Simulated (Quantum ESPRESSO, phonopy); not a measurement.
# Thermal expansion of hexagonal tungsten carbide: extrapolation to 800 K and 200 K, and the strain on cooling from 600 to 300 K

Hexagonal WC is the hard phase of cemented carbides. When a tool cools, carbide and metal binder contract by different amounts, and the mismatch leaves internal stress. Its calculation needs the expansion coefficient as a smooth function of temperature, often beyond the tabulated rows. Here the volume coefficient $\alpha_V$ at 300, 400, 500 and 600 K is used to test two short laws at 800 K. The better founded of them is also tried at 200 K and integrated to give the free contraction of the carbide between 600 and 300 K.

## From heat capacity to expansion

At fixed volume, heating raises the pressure of the lattice vibrations by $\gamma C_V/V$ per kelvin. Dividing by the isothermal bulk modulus $B$ gives Grüneisen's relation,

$$\alpha_V=\frac{\gamma C_V}{BV},$$

with $C_V$ and $V$ taken for the same amount of substance, here one mole of atoms. The first approximation is a single mean $\gamma$ for all modes.

An oscillator of frequency $\omega$ has the heat capacity $k_B(1-y^2/12+y^4/240-\dots)$, where $y=\hbar\omega/k_BT$. Averaging over a Debye spectrum gives

$$C_V=3R\left[1-\frac{1}{20}\frac{\theta^2}{T^2}+\frac{1}{560}\frac{\theta^4}{T^4}-\dots\right].$$

Above about half the Debye temperature $\theta$ the series is cut after the second term. With $\gamma/(BV)$ held constant,

$$\alpha_V=\alpha_\infty-\frac{a_2}{T^2},\qquad \alpha_\infty=\frac{3R\gamma}{BV},\qquad a_2=\frac{\alpha_\infty\theta^2}{20}.$$

This is a straight line in $X=10^6\,\mathrm{K^2}/T^2$.

As the crystal expands, $BV$ falls and the mean $\gamma$ drifts. To first order this adds a slow rise:

$$\alpha_V=a_0+a_1T-\frac{a_2}{T^2}=a_0+a_1T+c_2X,\qquad c_2=-\frac{a_2}{10^6\,\mathrm{K^2}}.$$

The fitted $a_1$ need not be this drift alone. The omitted $1/T^4$ term is positive and curves upward when plotted against $X$. So does $T$, which is proportional to $X^{-1/2}$. A fit therefore charges part of the omitted term to $a_1$.

For a cubic or randomly oriented body the linear strain is a third of the volume strain:

$$\frac{\Delta l}{l}=\frac13\left[a_0\Delta T+\frac{a_1}{2}\Delta(T^2)+a_2\Delta\!\left(\frac1T\right)\right].$$

## The input

The coefficients come from quasi-harmonic theory with the PBEsol functional. Starting structures of one or more of the runs came from the Crystallography Open Database.

| quantity | symbol | value | unit | origin |
| --- | --- | --- | --- | --- |
| upper withheld temperature | $T^*$ | 800 | K | setting of the series |
| α_V at 300 K (from the table) | $\alpha_{300}$ | 11.06 | 10⁻⁶/K | computed [1] |
| α_V at 400 K (from the table) | $\alpha_{400}$ | 12.90 | 10⁻⁶/K | computed [1] |
| α_V at 600 K (from the table) | $\alpha_{600}$ | 14.79 | 10⁻⁶/K | computed [1] |

[1] Computed: Quantum ESPRESSO runs, post-processed by phonopy 4.10.0, DFT PBEsol, scalar-relativistic, plane waves, GBRV ultrasoft pseudopotentials.

## Two-term law

All four rows enter a least-squares line.

Fitted rows; u = X less its mean, w = α_V less its mean; the sums of the last two columns are S_xx and S_xy (computed: Quantum ESPRESSO runs, post-processed by phonopy 4.10.0, DFT PBEsol, scalar-relativistic, plane waves, GBRV ultrasoft pseudopotentials):

| T (K) | X | α_V (10⁻⁶/K) | u | w | u² | u·w |
| --- | --- | --- | --- | --- | --- | --- |
| 300 | 11.111 | 11.06 | 5.0763 | −2.137 | 25.769 | −10.848 |
| 400 | 6.250 | 12.90 | 0.2153 | −0.297 | 0.046 | −0.064 |
| 500 | 4.000 | 14.04 | −2.0347 | 0.843 | 4.140 | −1.715 |
| 600 | 2.778 | 14.79 | −3.2567 | 1.593 | 10.606 | −5.188 |
| sum | 24.139 | 52.79 |  |  | 40.561 | −17.815 |
| mean | 6.0347 | 13.197 |  |  |  |  |

The slope and intercept are

$$b=\frac{S_{xy}}{S_{xx}}=\frac{-17.815}{40.561}=-0.439\quad(10^{-6}/\mathrm{K}),$$

$$\alpha_\infty=\bar Y-b\bar X=13.197+0.439\times6.0347=15.846\quad(10^{-6}/\mathrm{K}).$$

Residuals of the line, α_V less (intercept + slope × X) (arithmetic):

| X | α_V | line | residual |
| --- | --- | --- | --- |
| 11.111 | 11.06 | 10.968 | 0.092 |
| 6.250 | 12.90 | 13.102 | −0.202 |
| 4.000 | 14.04 | 14.090 | −0.050 |
| 2.778 | 14.79 | 14.626 | 0.164 |

Both end rows lie above the line and both middle rows below it. The data thus curve upward against $X$, as either the drift or the omitted $1/T^4$ term would make them. The root of the summed squared residuals divided by $n-2=2$ is $s=0.20\times10^{-6}$/K.

At 800 K,

$$X^*=\frac{10^6}{800^2}=1.562,$$

$$\alpha_2^*=15.846-0.439\times\frac{10^6}{800^2}=15.16\quad(10^{-6}/\mathrm{K}).$$

The standard error of this prediction is

$$\sigma_{\rm pred}=0.20\sqrt{1+\frac14+\frac{(1.562-6.0347)^2}{40.561}}=0.26\quad(10^{-6}/\mathrm{K}).$$

Since the scatter of computed rows is mainly misfit, this is a guide and carries no confidence level.

## Three-term law

The rows at 300, 400 and 600 K fix the three constants. Differences remove $a_0$:

$$12.90-11.06=100\,a_1+c_2(6.250-11.111),$$

$$14.79-12.90=200\,a_1+c_2(2.778-6.250).$$

Twice the first equation less the second removes $a_1$:

$$c_2=\frac{2\times1.840-1.890}{2(6.250-11.111)-(2.778-6.250)}=-0.2864\quad(10^{-6}/\mathrm{K}).$$

In SI units this is $a_2=0.2864$ K. The other constants follow:

$$a_1=\frac{1.890+0.2864(2.778-6.250)}{200}=0.00448\quad(10^{-6}/\mathrm{K^2}),$$

$$a_0=12.90-0.00448\times400+0.2864\times6.250=12.90\quad(10^{-6}/\mathrm{K}).$$

The predictions at 800 K and at 200 K, where $X=25$, are

$$\alpha_3^*=12.90+0.00448\times800-0.2864\times1.562=16.04\quad(10^{-6}/\mathrm{K}),$$

$$\alpha_3(200)=12.90+0.00448\times200-0.2864\times25=6.64\quad(10^{-6}/\mathrm{K}).$$

## Strain between 600 and 300 K

For heating from 300 to 600 K, the first two terms of the integral sum to $4475\times10^{-6}$, so that

$$\frac{\Delta l}{l}=\frac13\left[4475\times10^{-6}+0.2864\left(\frac1{600}-\frac1{300}\right)\right]=1.33\times10^{-3}=0.133\,\%.$$

On cooling the sign is reversed: the free carbide contracts by 0.133 %. The mismatch strain in a composite is the difference between this and the contraction of the binder.

## Comparison with the withheld rows

The references are the same quasi-harmonic calculation at the withheld temperatures. They test the form of the laws, not the agreement of PBEsol with experiment.

| quantity | estimate | reference | unit | estimate less reference |
| --- | --- | --- | --- | --- |
| α_V at 800 K, two-term law | 15.16 | 15.73 (a) | 10⁻⁶/K | −0.57 (−3.6 %) |
| the same, three-term law | 16.04 | 15.73 (a) | 10⁻⁶/K | +0.31 (+2.0 %) |
| α_V at 200 K, three-term law | 6.64 | 8.10 (a) | 10⁻⁶/K | −1.46 (−18.0 %) |

(a) Full calculation of the withheld temperature, by Quantum ESPRESSO runs, post-processed by phonopy 4.10.0, DFT PBEsol, scalar-relativistic, plane waves, GBRV ultrasoft pseudopotentials.

The two-term law is too low at 800 K by more than twice its standard error. The three-term law comes closer but is too high. Further rows of the calculation help to show why.

Further members of the series, neither fitted nor withheld (outside the fitted range) (computed: Quantum ESPRESSO runs, post-processed by phonopy 4.10.0, DFT PBEsol, scalar-relativistic, plane waves, GBRV ultrasoft pseudopotentials):

| T (K) | α_V (10⁻⁶/K) |
| --- | --- |
| 100 | 3.88 |
| 700 | 15.33 |
| 900 | 16.05 |
| 1000 | 16.31 |
| 1100 | 16.53 |
| 1200 | 16.72 |

The two-term law cannot rise above its limit of $15.846\times10^{-6}$/K, which the calculation has passed by 900 K. The straight line averages over a curve that steepens toward small $X$, and so it falls short when extended there.

The three-term law has the opposite fault. From 1100 to 1200 K the computed coefficient rises by only $0.19\times10^{-6}$/K, or $0.0019\times10^{-6}$/K². That is less than half the fitted $a_1$, and it still includes the rise of the $1/T^2$ term. Put through the computed rows at 800, 1000 and 1200 K, the same law gives a drift of only about $0.001\times10^{-6}$/K² and an $a_2$ of roughly 0.7 K. Most of the fitted $a_1$ therefore stands for omitted terms of the heat-capacity series. These fade on heating, while $a_1T$ keeps growing. Over the 200 K beyond the last fitted row the excess slope adds roughly $0.7\times10^{-6}$/K, and too small an $a_2$ takes back roughly $0.5\times10^{-6}$/K. The difference has the sign of the miss and most of its size.

By $a_2=\alpha_\infty\theta^2/20$, the larger $a_2$ means a Debye temperature of roughly 900 K. The fitted rows at 300 and 400 K thus lie below the range where the cut series holds.

At 200 K the cut series itself fails. The $1/T^2$ term already removes more than half of $a_0$. At about a quarter of the Debye temperature the next, positive term is no longer small, and leaving it out makes the prediction too low. At 100 K the law would even give a negative coefficient, because $c_2X$ is then $-28.64\times10^{-6}$/K. The light carbon atoms and stiff bonds of WC give high vibrational frequencies, which is why the failure begins so near room temperature.

The strain is safer, since its integral stays within the fitted range. It is an average over orientations, however: WC is hexagonal, and a single crystal contracts differently along and across its axis.

## Which input limits the accuracy

For the strain, the limit is the common scale of the computed $\alpha_V$, set by $\gamma/(BV)$. The strain is proportional to it. A doubt of roughly 10 %, a reasonable allowance for a calculation of this kind, changes the contraction by about 0.01 percentage points.

For the three-term value at 800 K, the row at 600 K weighs most. Solving the three equations with that row left free shows that an error there enters the prediction about 2.4 times enlarged. Rounding in the last printed digit is still far too small to explain the miss; the form of the law sets the limit.

Wall times in the study that this comes from, which may hold more runs than are used here (Quantum ESPRESSO's pw.x, PBEsol, WC, 2 atoms, cutoff 45 Ry), all on 8 MPI ranks of Arm Neoverse V1, shared host:

| run | k-mesh | runs | wall time |
| --- | --- | --- | --- |
| cell relaxation | 15×15×14 | 1 | 23 s |
| SCF | 16×16×14 | 6 | 5.9 to 6 s each |
| cell relaxation | 16×16×14 | 5 | 19 to 21 s each |

[This study's Quantum ESPRESSO runs used version 7.5.]
